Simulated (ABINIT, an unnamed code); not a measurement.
# K2PdC2 (P-3m1): G0W0 on several meshes in ABINIT, part 2 of 2

Aim: the GW shift of K2PdC2 (P-3m1) against the k mesh.

ABINIT 10.8.3; PBEsol and many-body steps on it, plane waves. Known limits of the many-body steps: not at the basis limit; no spin polarisation; d states lean on the start; no spin-orbit coupling; coarse k mesh.

So far. Step 4 (3×3×2): The gap on the mesh goes from 1.69 eV to 2.43 eV, a correction of +0.74 eV. Step 5 (Empty states on the mesh, 3×3×1 mesh, 111 bands): On this mesh the gap is 3.254 eV.

In doubt: a PseudoDojo file used here is known to give poor structures and forces, which bears on pressures, cells, forces and phonons.

## (7) 3×3×1

This step: G0W0 on PBEsol, plane waves, norm-conserving pseudopotentials.

run.abi reads:

```
acell 3*1.0 Angstrom
rprim 
  5.118184061448 -0.000000000011 0.000000000000
  -2.559092030714 4.432477418464 0.000000000000
  0.000000000000 0.000000000000 5.258137180000
ntypat 3
znucl 19 46 6
natom 5
typat 1 1 2 3 3
xred 
  0.666666666667 0.333333333333 0.720198210000
  0.333333333333 0.666666666667 0.279801790000
  0.000000000000 0.000000000000 0.000000000000
  0.000000000000 0.000000000000 0.620196780000
  0.000000000000 0.000000000000 0.379803220000
pp_dirpath "pseudos"
pseudos "K.upf, Pd.upf, C.upf"
ecut 37
ngkpt 3 3 1
nshiftk 1
shiftk 0 0 0
kptopt 1
chksymbreak 0
istwfk *1
occopt 1
irdwfk 1
optdriver 4
nband 101
gwcalctyp 0
ecutsigx 37
symsigma 1
nkptgw 3
kptgw 
  0.3333333333 0.3333333333 0.0000000000
  0.3333333333 0.0000000000 0.0000000000
  0.0000000000 0.0000000000 0.0000000000
bdgw 
  20 24
  21 24
  21 24
ecuteps 4.2
irdscr 1
ppmodel 1
indata_prefix "in"
outdata_prefix "out"
tmpdata_prefix "tmp"
```

Command:

```
OMP_NUM_THREADS=1 mpirun -n 4 abinit run.abi > log
```

Numbers of over 12 decimals in the logs are rounded to 6 here.

The log of the run:

```text
.Version 10.8.3 of ABINIT. v10.8.2 released Aug 2026.

 Symmetries : space group P-3 m 1 (#164); Bravais hP (primitive hexag.)
[... echo of the input left out ...]
== DATASET  1 ==================================================================
-   mpi_nproc: 4, omp_nthreads: 1 (-1 if OMP is not activated)

--- !DatasetInfo
iteration_state: {dtset: 1, }
dimensions: {natom: 5, nkpt: 3, mband: 101, nsppol: 1, nspinor: 1, nspden: 1, mpw: 8649, }
cutoff_energies: {ecut:  37.0, pawecutdg:  -1.0, }
electrons: {nelect:   4.40000000E+01, charge:   0.00000000E+00, occopt:   1.00000000E+00, tsmear:   1.00000000E-02, }

 SIGMA: Calculation of the GW corrections

 Based on a program developped by R.W. Godby, V. Olevano, G. Onida, and L. Reining.
 Incorporated in ABINIT by V. Olevano, G.-M. Rignanese, and M. Torrent.
.Using double precision arithmetic ; gwpc =  8

[... cell and pseudopotentials left out ...]
--------------------------------------------------------------------------------

 ==== K-mesh for the wavefunctions ====
 Number of points in the irreducible wedge :     3
[... list of points left out ...]
 Together with 12 symmetry operations and time-reversal symmetry
 yields     9 points in the full Brillouin Zone.

 ==== Q-mesh for screening function ====
 Number of points in the irreducible wedge :     3
[... list of points left out ...]
 Together with 12 symmetry operations and time-reversal symmetry
 yields     9 points in the full Brillouin Zone.

 vcoul_init : cutoff-mode = AUXILIARY_FUNCTION
 q-points for optical limit:   1
     1)      0.000010    0.000020    0.000030
 setmesh: FFT mesh size selected  =    45x   45x   60
          total number of points  =       121500

 Number of electrons calculated from density =   44.0000; Expected =   44.0000
[...]
Perturbative Calculation

--- !SelfEnergy_ee
iteration_state: {dtset: 1, }
kpoint     : [   0.333,    0.333,    0.000, ]
spin       : 1
KS_gap     :    3.268
QP_gap     :    4.676
Delta_QP_KS:    1.408
data: !SigmaeeData |
     Band     E0 <VxcDFT>   SigX SigC(E0)      Z dSigC/dE  Sig(E)    E-E0       E
       20   2.102 -21.370 -26.718   4.839   0.759  -0.317 -21.757  -0.387   1.716
       21   2.102 -21.370 -26.718   4.839   0.759  -0.317 -21.757  -0.387   1.716
       22   2.790 -15.661 -17.963   1.769   0.799  -0.252 -16.087  -0.426   2.364
[...]
--- !SelfEnergy_ee
iteration_state: {dtset: 1, }
kpoint     : [   0.333,    0.000,    0.000, ]
spin       : 1
KS_gap     :    3.569
QP_gap     :    5.116
Delta_QP_KS:    1.548
data: !SigmaeeData |
     Band     E0 <VxcDFT>   SigX SigC(E0)      Z dSigC/dE  Sig(E)    E-E0       E
[...]
--- !SelfEnergy_ee
iteration_state: {dtset: 1, }
kpoint     : [   0.000,    0.000,    0.000, ]
spin       : 1
KS_gap     :    5.247
QP_gap     :    6.793
Delta_QP_KS:    1.546
data: !SigmaeeData |
     Band     E0 <VxcDFT>   SigX SigC(E0)      Z dSigC/dE  Sig(E)    E-E0       E
[...]
23   7.336 -10.996  -7.086  -2.529   0.834  -0.199  -9.844   1.152   8.488
       24   7.675  -7.540  -3.106  -3.082   0.846  -0.182  -6.396   1.143   8.819

 New Fermi energy :        1.727937E-01 Ha ,    4.701957E+00 eV

 === QP Band Gaps ===
  >>>> For spin  1
   Minimum direct gap =   4.6762 [eV], located at k-point      :   0.3333  0.3333  0.0000
   Fundamental gap    =   4.6762 [eV], Top of valence bands at :   0.3333  0.3333  0.0000
                                       Bottom of conduction at :   0.3333  0.3333  0.0000

== END DATASET(S) ==============================================================
================================================================================

 -outvars: echo values of variables after computation  --------
           etotal      0.0000000000E+00
            nband         101
             nkpt           3
          spgroup         164
 [... the other variables as echoed above ...]

 Calculation completed.
```

Numbers from this step:

```yaml
g0w0_gap_on_the_points_computed: 4.676 eV
starting_gap_on_the_mesh: 3.254 eV
k_of_the_valence_top: 0.3333, 0.3333, 0
k_of_the_conduction_bottom: 0.3333, 0.3333, 0
z_at_the_valence_top: 0.799
z_at_the_conduction_bottom: 0.84
least_direct_g0w0_gap_on_the_computed_points: 4.676 eV
```

Against G0W0 in ABINIT (3×3×2 mesh, 101 bands, screening to 114.3 eV, Godby-Needs plasmon pole), the gap moves by +2.245 eV.

## (8) Side by side

```
  run   mesh  bands  screening cutoff (eV)  DFT gap (eV)  gap on the mesh (eV)  direct (eV)  ε∞ used
3×3×2  3×3×2    101                  114.3         1.694                 2.431        2.458    10.52
3×3×1  3×3×1    101                  114.3         3.254                 4.676        4.676     2.51
```

## (9) Summary of results

```
3×3×2        : 2.431 eV
3×3×1        : 4.676 eV
known limits : not at the basis limit; no spin polarisation; d states lean on the start; no spin-orbit coupling; coarse k mesh
```

3×3×1: +2.245 eV against 3×3×2, +1.561 eV of it in the start. Bands and cutoff are finite, so the gap is not at the basis limit. The miss can reach some tenths of an eV and take either sign; the mesh is an error of its own. In the G0W0 runs levels were corrected at 3 k points alone, so a gap called «on the mesh» is the least over those, and an edge elsewhere would be missed. A denser mesh or path gives a starting gap of 1.36 eV: the GW mesh misses a band edge, so its gaps are not the fundamental one. The 3×3×2 mesh is coarse for this cell, which bears on the long-range parts of exchange and screening. The runs have no spin polarisation. For a closed low-spin shell that is the natural state; where a d or f shell is open it is a constraint, and the gap is then not the crystal's own. With d states at the gap, one-shot GW leans hard on its start. The many-body steps are scalar-relativistic: spin-orbit coupling is not in them.

[Paths, hosts, dates, memory and timing lines, banners, echoed tables and standing remarks are left out of the program output.]

[Logs are printed without paths, hosts, clocks, repeated set-up lines and the standing remarks that a program may print on its own settings, such as how far it seeks lower states.]

[Runs of the session that timed out or met a known fault of the program may be left out.]

[Hosts, paths, dates, database ids (printed as entryN), source tags and the programs' standing remarks are cut or masked in the printed files.]

[G0W0 gaps are taken among the corrected bands and points alone; a level outside them can change the order at an edge.]

[Where the unnamed code stands beside ABINIT at settings called matched, ABINIT's density can come from a denser mesh and the files from another edition; pairs whose starting gaps differed by over 0.03 eV were left out, so agreement reads better than it is.]
